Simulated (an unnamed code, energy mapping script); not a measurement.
## EuCd2P2: J from the energies of magnetic orders

Aim: the exchange couplings of EuCd2P2 from the energies of a few collinear orders, and the ordering temperature that they give.

Method: PBE with U = 6 eV on Eu f, ortho-atomic projectors; plane waves, U on orthogonalised atomic orbitals unless named otherwise, collinear spin, no spin–orbit coupling, in the unnamed code.

**What experiment says.**

For EuCd2P2, trigonal layered P-3m1 (single crystal), “Optical properties and carrier localization in the layered phosphide EuCd2P2” (2022, arxiv:2209.10606) quotes earlier work: ordering temperature (Neel temperature) about 11.5 K [literature value quoted in introduction].

This is a report of a sequence of runs, with most program output left out.

### 1. The structure

It takes space group P-3m1 (No. 164, trigonal). The conventional cell has a = 4.340 Å, b = 4.340 Å, c = 7.133 Å, α = 90.00°, β = 90.00°, γ = 120.00°. Nearest to Eu lie 6 P at 3.06 Å. Nearest to Cd lie 4 P at 2.64 to 2.79 Å. Nearest to P lie 4 Cd at 2.64 to 2.79 Å and 3 Eu at 3.06 Å. Farther neighbours are not listed.

Coordinates:

```cif
data_structure
_symmetry_space_group_name_H-M 'P 1'
_symmetry_Int_Tables_number 1
_cell_length_a 4.3397
_cell_length_b 4.3397
_cell_length_c 7.1326
_cell_angle_alpha 90.000
_cell_angle_beta 90.000
_cell_angle_gamma 120.000
_cell_volume 116.33
loop_
_atom_site_label
_atom_site_type_symbol
_atom_site_fract_x
_atom_site_fract_y
_atom_site_fract_z
_atom_site_occupancy
Eu1 Eu 0.00000 0.00000 0.00000 1
Cd2 Cd 0.66667 0.33333 0.36159 1
Cd3 Cd 0.33333 0.66667 0.63841 1
P4 P 0.66667 0.33333 0.75297 1
P5 P 0.33333 0.66667 0.24703 1
```

The cell comes from a database of computed structures, and need not be the one that the compound takes in experiment.

The U corrects the self-interaction that lets semilocal functionals spread d and f electrons too far. Its value here is typed, not computed.

### 2. Probe run

One run in the crystal's own cell, under PBE with U = 5.4 eV on Eu f, ortho-atomic projectors, shows which elements keep a moment. Transition or f elements with 0.3 μB or more enter the spin model; moments induced on other atoms do not.

Input file input.yaml:

```yaml
crystal:
  lattice:
    - [4.339728551, 0.0, 0.0]
    - [-2.169864275, 3.758315171, 0.0]
    - [0.0, 0.0, 7.13261692]
  atoms:
    - { symbol: Eu, position: [0.0, 0.0, 0.0], spin: 7.0 }
    - { symbol: Cd, position: [0.666666667, 0.333333333, 0.36159118] }
    - { symbol: Cd, position: [0.333333333, 0.666666667, 0.63840882] }
    - { symbol: P, position: [0.666666667, 0.333333333, 0.75297234] }
    - { symbol: P, position: [0.333333333, 0.666666667, 0.24702766] }
magnetization:
  spin_polarized: true
kpoints:
  mp_grid: { grid: [8, 8, 4] }
hamiltonian:
  xc: pbe
  hubbard:
    sites: [{ species: Eu, l: f, u_eff: 5.4 }]
    projectors: ortho-atomic
scf:
  occupations: { method: fermi_dirac, width: 0.1 }
output:
  eigenvalues: true
```

Started as:

```
$ dft run input.yaml --threads 4 --pin off --max-ram 8192MiB --backend cpu --events-out ev --progress --plain --runs-dir out
```

Run time: 18 s. Hardware: 4 threads of Arm Neoverse V1, shared host; peak memory 0.64 GiB; 66 s of CPU time.

Spin moment in the sphere by atom:

```csv
atom,spin moment in the sphere (μB)
Eu1,6.88
Cd2,0.00
Cd3,0.00
P4,-0.03
P5,-0.03
```

The run ends ferromagnetic; Eu carries the moments.

### 3. A run to fix the orbital filling

A corrected shell can settle in several orbital fillings. One parallel run, with an occupation width a fifth wider than the orders use, therefore is to supply the occupation matrices. All orders start from them.

Changes to input.yaml since step 2:

```diff
@@ -18,6 +18,6 @@
   hubbard:
-    sites: [{ species: Eu, l: f, u_eff: 5.4 }]
+    sites: [{ species: Eu, l: f, u_eff: 6.0 }]
     projectors: ortho-atomic
 scf:
-  occupations: { method: fermi_dirac, width: 0.1 }
+  occupations: { method: fermi_dirac, width: 0.12 }
 output:
```

The job ended after 17 s (4 threads; peak memory 0.63 GiB).

This step gave:

```yaml
final_state: ferromagnetic
electrons_in_the_corrected_shells: 6.963 e
largest_moment: 6.89 μB
```

### 4. Parallel start in cell A (10 atoms)

Each cell gets its own parallel run on the same mesh, so that most of the mesh error cancels in the differences.

Input file input.yaml:

```yaml
crystal:
  lattice:
    - [-4.339728551, 0.0, 0.0]
    - [1.0e-09, 7.516630342, 0.0]
    - [2.169864275, -3.758315171, -7.13261692]
  atoms:
    - { symbol: Eu, position: [0.0, 0.0, 0.0], spin: 7.0 }
    - { symbol: Eu, position: [0.5, 0.5, 0.0], spin: 7.0 }
    - { symbol: Cd, position: [0.31920441, 0.985871076, 0.63840882] }
    - { symbol: Cd, position: [0.81920441, 0.485871077, 0.63840882] }
    - { symbol: Cd, position: [0.68079559, 0.014128924, 0.36159118] }
    - { symbol: Cd, position: [0.18079559, 0.514128923, 0.36159118] }
    - { symbol: P, position: [0.12351383, 0.790180496, 0.24702766] }
    - { symbol: P, position: [0.62351383, 0.290180497, 0.24702766] }
    - { symbol: P, position: [0.87648617, 0.209819504, 0.75297234] }
    - { symbol: P, position: [0.37648617, 0.709819503, 0.75297234] }
magnetization:
  spin_polarized: true
kpoints:
  mp_grid: { grid: [7, 5, 7] }
hamiltonian:
  xc: pbe
  hubbard:
    sites:
      - { species: Eu, l: f, u_eff: 6.0 }
      - { site: 0, l: f, u_eff: 6.0, starting_ns: [{ spin: up, occupation_matrix: eu1_major }, { spin: down, occupation_matrix: eu1_minor }] }
      - { site: 1, l: f, u_eff: 6.0, starting_ns: [{ spin: up, occupation_matrix: eu1_major }, { spin: down, occupation_matrix: eu1_minor }] }
    projectors: ortho-atomic
    occupation_matrices:
      eu1_major:
        matrix:
          - [0.995, 0.0, 0.0, 0.0, 0.0, 0.0, 0.002]
          - [0.0, 0.993, 0.0, 0.0, -0.002, 0.0, 0.0]
          - [0.0, 0.0, 0.993, -0.002, 0.0, 0.0, 0.0]
          - [0.0, 0.0, -0.002, 0.992, 0.0, 0.0, 0.0]
          - [0.0, -0.002, 0.0, 0.0, 0.992, 0.0, 0.0]
          - [0.0, 0.0, 0.0, 0.0, 0.0, 0.995, 0.0]
          - [0.002, 0.0, 0.0, 0.0, 0.0, 0.0, 0.992]
      eu1_minor:
        matrix:
          - [0.002, 0.0, 0.0, 0.0, 0.0, 0.0, -0.001]
          - [0.0, 0.001, 0.0, 0.0, 0.0, 0.0, 0.0]
          - [0.0, 0.0, 0.001, 0.0, 0.0, 0.0, 0.0]
          - [0.0, 0.0, 0.0, 0.003, 0.0, 0.0, 0.0]
          - [0.0, 0.0, 0.0, 0.0, 0.003, 0.0, 0.0]
          - [0.0, 0.0, 0.0, 0.0, 0.0, 0.001, 0.0]
          - [-0.001, 0.0, 0.0, 0.0, 0.0, 0.0, 0.002]
scf:
  occupations: { method: fermi_dirac, width: 0.1 }
output:
  eigenvalues: true
  write_density: true
  write_potential: true
  elf: true
  volumetric_format: npy
```

Run time: 95 s. Hardware: 4 threads; peak memory 2.5 GiB; 6 min of CPU time.

Spin moment in the sphere by atom:

```csv
atom,spin moment in the sphere (μB)
Eu1,6.89
Eu2,6.89
Cd3,0.00
Cd4,0.00
Cd5,0.00
Cd6,0.00
P7,-0.03
P8,-0.03
P9,-0.03
P10,-0.03
```

The run ends ferromagnetic.

Spin density in the ac plane at fractional y = 0.000, with atoms of Eu and Cd within 0.2 Å of it.

Ten even steps from '0' (0 e/Å³) to '9' (15 e/Å³), each cell a mean:
```
62000000000015
10000000000001
00000000000000
00000000000000
00000000000000
00000000000000
00000000000000
00000000000000
00000000000000
00000000000000
00000000000000
00000000000000
00000000000000
00000000000000
00000000000000
00000000000000
00000000000000
00000000000000
00000000000000
00000000000000
00000000000000
00000000000000
42000000000002
95000000000016
```
Columns run along a (4.3 Å), rows up along c (8.3 Å). Atoms in or near the plane, at fractional coordinates: Eu at (0.00, 0.00), Cd at (0.32, 0.64), Cd at (0.68, 0.36).

ELF in the ac plane at fractional y = 0.000, with atoms of Eu and Cd within 0.2 Å of it. It is the smooth field of the valence electrons, not physical close to the nuclei.

Ten even steps from '_' (0.05) to '@' (0.86), each cell a mean:
```
--##%%==____________==%%%%==
%%%%++..____..______--##%%%%
**==..____......____..==**##
..______........________....
____................________
::......::--::::....::------
--..::--++++==--..::--++++==
::..--**%%%%**--..::==****++
::::==##@@%%**--..--++++++==
..::==**##**==::..--======--
....::====--::....::::::::::
............................
..................::--::....
..--------::..::--++++==--..
::==++++==::..--**%%%%**--..
--++**++==::::==##@@%%**--..
==++++++--..::==****++==::::
--====--::....::--==--::..::
................::::........
____________..........______
==++--..______......______::
%%%%##++..____....____..++##
**##%%**::__________..++%%%%
__==%%**..__________::##%%--
```
Columns run along a (4.3 Å), rows up along c (8.3 Å). Atoms in or near the plane, at fractional coordinates: Eu at (0.00, 0.00), Cd at (0.32, 0.64), Cd at (0.68, 0.36).

### 5. Compensated +− start in cell A (10 atoms)

This order reverses 4 of the 6 neighbours at 4.34 Å and 2 of the 2 neighbours at 7.13 Å, counted for an average magnetic atom.

Changes to input.yaml since step 4:

```diff
@@ -7,3 +7,3 @@
     - { symbol: Eu, position: [0.0, 0.0, 0.0], spin: 7.0 }
-    - { symbol: Eu, position: [0.5, 0.5, 0.0], spin: 7.0 }
+    - { symbol: Eu, position: [0.5, 0.5, 0.0], spin: -7.0 }
     - { symbol: Cd, position: [0.31920441, 0.985871076, 0.63840882] }
@@ -26,3 +26,3 @@
       - { site: 0, l: f, u_eff: 6.0, starting_ns: [{ spin: up, occupation_matrix: eu1_major }, { spin: down, occupation_matrix: eu1_minor }] }
-      - { site: 1, l: f, u_eff: 6.0, starting_ns: [{ spin: up, occupation_matrix: eu1_major }, { spin: down, occupation_matrix: eu1_minor }] }
+      - { site: 1, l: f, u_eff: 6.0, starting_ns: [{ spin: up, occupation_matrix: eu1_minor }, { spin: down, occupation_matrix: eu1_major }] }
     projectors: ortho-atomic
```

The job ended after 95 s (4 threads; peak memory 2.6 GiB; 6.3 min of CPU time).

Spin moment in the sphere by atom:

| atom | spin moment in the sphere (μB) |
| --- | --- |
| Eu1 | 6.89 |
| Eu2 | -6.89 |
| Cd3 | 0.00 |
| Cd4 | 0.00 |
| Cd5 | 0.00 |
| Cd6 | 0.00 |
| P7 | 0.01 |
| P8 | -0.01 |
| P9 | 0.01 |
| P10 | -0.01 |

The run ends antiferromagnetic, 2.92 meV a magnetic atom above the parallel order of its cell.

Spin density in the ac plane at fractional y = 0.000, with atoms of Eu and Cd within 0.2 Å of it.

Values in e/Å³, 24 rows by 14 columns, each cell a mean:
```
 9  4  1  0  0  0  0  0  0  0  0  0  3  8
 2  1  0  0  0  0  0  0  0  0  0  0  1  2
 0  0  0  0  0  0  0  0  0  0  0  0  0  0
 0  0  0  0  0  0  0  0  0  0  0  0  0  0
 0  0  0  0  0  0  0  0  0  0  0  0  0  0
 0  0  0  0  0  0  0  0  0  0  0  0  0  0
 0  0  0  0  0  0  0  0  0  0  0  0  0  0
 0  0  0  0  0  0  0  0  0  0  0  0  0  0
 0  0  0  0  0  0  0  0  0  0  0  0  0  0
 0  0  0  0  0  0  0  0  0  0  0  0  0  0
 0  0  0  0  0  0  0  0  0  0  0  0  0  0
 0  0  0  0  0  0  0  0  0  0  0  0  0  0
 0  0  0  0  0  0  0  0  0  0  0  0  0  0
 0  0  0  0  0  0  0  0  0  0  0  0  0  0
 0  0  0  0  0  0  0  0  0  0  0  0  0  0
 0  0  0  0  0  0  0  0  0  0  0  0  0  0
 0  0  0  0  0  0  0  0  0  0  0  0  0  0
 0  0  0  0  0  0  0  0  0  0  0  0  0  0
 0  0  0  0  0  0  0  0  0  0  0  0  0  0
 0  0  0  0  0  0  0  0  0  0  0  0  0  0
 0  0  0  0  0  0  0  0  0  0  0  0  0  0
 1  1  0  0  0  0  0  0  0  0  0  0  0  0
 6  4  1  0  0  0  0  0  0  0  0  0  1  3
15  8  1  0  0  0  0  0  0  0  0  0  3 10
```
Columns run along a (4.3 Å), rows up along c (8.3 Å). Atoms in or near the plane, at fractional coordinates: Eu at (0.00, 0.00), Cd at (0.32, 0.64), Cd at (0.68, 0.36).

ELF in the ac plane at fractional y = 0.000, with atoms of Eu and Cd within 0.2 Å of it. It is the smooth field of the valence electrons, not physical close to the nuclei.

Ten even steps from '0' (0.05) to '9' (0.86), each cell a mean:
```
37840000004884
88510010003788
64100111001467
10001111000011
00111111110000
21112322112333
31235543123554
21368863124665
22479863135554
12467642134443
11244321122222
11111111111111
11111111123211
13333212355431
24554213688631
35654224798631
45553124665422
34432112343212
11111111221111
00000011111000
45310001110002
88751001100157
67862000001588
04861000003783
```
Columns run along a (4.3 Å), rows up along c (8.3 Å). Atoms in or near the plane, at fractional coordinates: Eu at (0.00, 0.00), Cd at (0.32, 0.64), Cd at (0.68, 0.36).

### 6. Run 3 (parallel; cell B, 10 atoms)

The parallel order again, as the reference for this cell.

This run holds the same structure in another cell (b 7.517 → 7.133 Å, c 8.349 → 7.517 Å, α 116.8 → 90.0°, β 105.1 → 90.0°).

Input file input.yaml:

```yaml
crystal:
  lattice:
    - [-4.339728551, 0.0, 0.0]
    - [0.0, 0.0, -7.13261692]
    - [-1.0e-09, -7.516630342, 0.0]
  atoms:
    - { symbol: Eu, position: [0.5, 0.0, 0.5], spin: 7.0 }
    - { symbol: Eu, position: [0.0, 0.0, 0.0], spin: 7.0 }
    - { symbol: Cd, position: [0.0, 0.63840882, 0.333333334] }
    - { symbol: Cd, position: [0.499999999, 0.63840882, 0.833333334] }
    - { symbol: Cd, position: [0.500000001, 0.36159118, 0.166666666] }
    - { symbol: Cd, position: [0.0, 0.36159118, 0.666666666] }
    - { symbol: P, position: [0.0, 0.24702766, 0.333333334] }
    - { symbol: P, position: [0.499999999, 0.24702766, 0.833333334] }
    - { symbol: P, position: [0.500000001, 0.75297234, 0.166666666] }
    - { symbol: P, position: [0.0, 0.75297234, 0.666666666] }
magnetization:
  spin_polarized: true
kpoints:
  mp_grid: { grid: [7, 4, 4] }
hamiltonian:
  xc: pbe
  hubbard:
    sites:
      - { species: Eu, l: f, u_eff: 6.0 }
      - { site: 0, l: f, u_eff: 6.0, starting_ns: [{ spin: up, occupation_matrix: eu1_major }, { spin: down, occupation_matrix: eu1_minor }] }
      - { site: 1, l: f, u_eff: 6.0, starting_ns: [{ spin: up, occupation_matrix: eu1_major }, { spin: down, occupation_matrix: eu1_minor }] }
    projectors: ortho-atomic
    occupation_matrices:
      eu1_major:
        matrix:
          - [0.995, 0.0, 0.0, 0.0, 0.0, 0.0, 0.002]
          - [0.0, 0.993, 0.0, 0.0, -0.002, 0.0, 0.0]
          - [0.0, 0.0, 0.993, -0.002, 0.0, 0.0, 0.0]
          - [0.0, 0.0, -0.002, 0.992, 0.0, 0.0, 0.0]
          - [0.0, -0.002, 0.0, 0.0, 0.992, 0.0, 0.0]
          - [0.0, 0.0, 0.0, 0.0, 0.0, 0.995, 0.0]
          - [0.002, 0.0, 0.0, 0.0, 0.0, 0.0, 0.992]
      eu1_minor:
        matrix:
          - [0.002, 0.0, 0.0, 0.0, 0.0, 0.0, -0.001]
          - [0.0, 0.001, 0.0, 0.0, 0.0, 0.0, 0.0]
          - [0.0, 0.0, 0.001, 0.0, 0.0, 0.0, 0.0]
          - [0.0, 0.0, 0.0, 0.003, 0.0, 0.0, 0.0]
          - [0.0, 0.0, 0.0, 0.0, 0.003, 0.0, 0.0]
          - [0.0, 0.0, 0.0, 0.0, 0.0, 0.001, 0.0]
          - [-0.001, 0.0, 0.0, 0.0, 0.0, 0.0, 0.002]
scf:
  occupations: { method: fermi_dirac, width: 0.1 }
output:
  eigenvalues: true
```

Wall time 48 s (4 threads); peak memory 1.7 GiB; 3 min of CPU time.

The run ends ferromagnetic. For each magnetic atom its energy differs from the parallel run of the first cell by 0.77 meV, an error that one common reference would have brought in.

### 7. Compensated +− start in cell B (10 atoms)

This order reverses 4 of the 6 neighbours at 4.34 Å and 0 of the 2 neighbours at 7.13 Å, counted for an average magnetic atom.

Changes to input.yaml since step 6:

```diff
@@ -7,3 +7,3 @@
     - { symbol: Eu, position: [0.5, 0.0, 0.5], spin: 7.0 }
-    - { symbol: Eu, position: [0.0, 0.0, 0.0], spin: 7.0 }
+    - { symbol: Eu, position: [0.0, 0.0, 0.0], spin: -7.0 }
     - { symbol: Cd, position: [0.0, 0.63840882, 0.333333334] }
@@ -26,3 +26,3 @@
       - { site: 0, l: f, u_eff: 6.0, starting_ns: [{ spin: up, occupation_matrix: eu1_major }, { spin: down, occupation_matrix: eu1_minor }] }
-      - { site: 1, l: f, u_eff: 6.0, starting_ns: [{ spin: up, occupation_matrix: eu1_major }, { spin: down, occupation_matrix: eu1_minor }] }
+      - { site: 1, l: f, u_eff: 6.0, starting_ns: [{ spin: up, occupation_matrix: eu1_minor }, { spin: down, occupation_matrix: eu1_major }] }
     projectors: ortho-atomic
```

The job ended after 26 s (4 threads; peak memory 1.7 GiB; 1.7 min of CPU time).

The run ends antiferromagnetic, 2.72 meV a magnetic atom above the parallel order of its cell (energies taken at zero occupation width, not the printed F).

### 8. Parallel start in cell C (10 atoms)

A new cell needs its own zero of energy.

This run holds the same structure in another cell (b 7.133 → 4.340 Å, c 7.517 → 14.265 Å, γ 90.0 → 120.0°).

Input file input.yaml:

```yaml
crystal:
  lattice:
    - [4.339728551, 0.0, 0.0]
    - [-2.169864275, 3.758315171, 0.0]
    - [0.0, 0.0, 14.26523384]
  atoms:
    - { symbol: Eu, position: [0.0, 0.0, 0.0], spin: 7.0 }
    - { symbol: Eu, position: [0.0, 0.0, 0.5], spin: 7.0 }
    - { symbol: Cd, position: [0.666666667, 0.333333333, 0.18079559] }
    - { symbol: Cd, position: [0.666666667, 0.333333333, 0.68079559] }
    - { symbol: Cd, position: [0.333333333, 0.666666667, 0.31920441] }
    - { symbol: Cd, position: [0.333333333, 0.666666667, 0.81920441] }
    - { symbol: P, position: [0.666666667, 0.333333333, 0.37648617] }
    - { symbol: P, position: [0.666666667, 0.333333333, 0.87648617] }
    - { symbol: P, position: [0.333333333, 0.666666667, 0.12351383] }
    - { symbol: P, position: [0.333333333, 0.666666667, 0.62351383] }
magnetization:
  spin_polarized: true
kpoints:
  mp_grid: { grid: [8, 8, 2] }
hamiltonian:
  xc: pbe
  hubbard:
    sites:
      - { species: Eu, l: f, u_eff: 6.0 }
      - { site: 0, l: f, u_eff: 6.0, starting_ns: [{ spin: up, occupation_matrix: eu1_major }, { spin: down, occupation_matrix: eu1_minor }] }
      - { site: 1, l: f, u_eff: 6.0, starting_ns: [{ spin: up, occupation_matrix: eu1_major }, { spin: down, occupation_matrix: eu1_minor }] }
    projectors: ortho-atomic
    occupation_matrices:
      eu1_major:
        matrix:
          - [0.995, 0.0, 0.0, 0.0, 0.0, 0.0, 0.002]
          - [0.0, 0.993, 0.0, 0.0, -0.002, 0.0, 0.0]
          - [0.0, 0.0, 0.993, -0.002, 0.0, 0.0, 0.0]
          - [0.0, 0.0, -0.002, 0.992, 0.0, 0.0, 0.0]
          - [0.0, -0.002, 0.0, 0.0, 0.992, 0.0, 0.0]
          - [0.0, 0.0, 0.0, 0.0, 0.0, 0.995, 0.0]
          - [0.002, 0.0, 0.0, 0.0, 0.0, 0.0, 0.992]
      eu1_minor:
        matrix:
          - [0.002, 0.0, 0.0, 0.0, 0.0, 0.0, -0.001]
          - [0.0, 0.001, 0.0, 0.0, 0.0, 0.0, 0.0]
          - [0.0, 0.0, 0.001, 0.0, 0.0, 0.0, 0.0]
          - [0.0, 0.0, 0.0, 0.003, 0.0, 0.0, 0.0]
          - [0.0, 0.0, 0.0, 0.0, 0.003, 0.0, 0.0]
          - [0.0, 0.0, 0.0, 0.0, 0.0, 0.001, 0.0]
          - [-0.001, 0.0, 0.0, 0.0, 0.0, 0.0, 0.002]
scf:
  occupations: { method: fermi_dirac, width: 0.1 }
output:
  eigenvalues: true
```

Run time: 22 s. Hardware: 4 threads; peak memory 1.2 GiB; 82 s of CPU time.

The run ends ferromagnetic. For each magnetic atom its energy differs from the parallel run of the first cell by 0.86 meV, an error that one common reference would have brought in.

### 9. Run 6 (compensated +−; cell C, 10 atoms)

This order reverses 0 of the 6 neighbours at 4.34 Å and 2 of the 2 neighbours at 7.13 Å, counted for an average magnetic atom.

Changes to input.yaml since step 8:

```diff
@@ -7,3 +7,3 @@
     - { symbol: Eu, position: [0.0, 0.0, 0.0], spin: 7.0 }
-    - { symbol: Eu, position: [0.0, 0.0, 0.5], spin: 7.0 }
+    - { symbol: Eu, position: [0.0, 0.0, 0.5], spin: -7.0 }
     - { symbol: Cd, position: [0.666666667, 0.333333333, 0.18079559] }
@@ -26,3 +26,3 @@
       - { site: 0, l: f, u_eff: 6.0, starting_ns: [{ spin: up, occupation_matrix: eu1_major }, { spin: down, occupation_matrix: eu1_minor }] }
-      - { site: 1, l: f, u_eff: 6.0, starting_ns: [{ spin: up, occupation_matrix: eu1_major }, { spin: down, occupation_matrix: eu1_minor }] }
+      - { site: 1, l: f, u_eff: 6.0, starting_ns: [{ spin: up, occupation_matrix: eu1_minor }, { spin: down, occupation_matrix: eu1_major }] }
     projectors: ortho-atomic
```

It took 12 s on 4 threads; peak memory 1.2 GiB; 45 s of CPU time.

The run ends antiferromagnetic, 0.07 meV a magnetic atom above the parallel order of its cell (energies taken at zero occupation width, not the printed F).

[end of part 1 of 2]

[Logs and program files are shortened in this print: banners, set-up blocks, solver, clock and traceback lines can be left out without a mark of their own.]

[Logs are printed without paths, hosts, clocks, repeated set-up lines and the standing remarks that a program may print on its own settings, such as how far it seeks lower states.]

[Hosts, paths, dates, database ids (printed as entryN), source tags and the programs' standing remarks are cut or masked in the printed files.]

[Where a cell is said to come from a database of computed structures, the database is the Materials Project.]
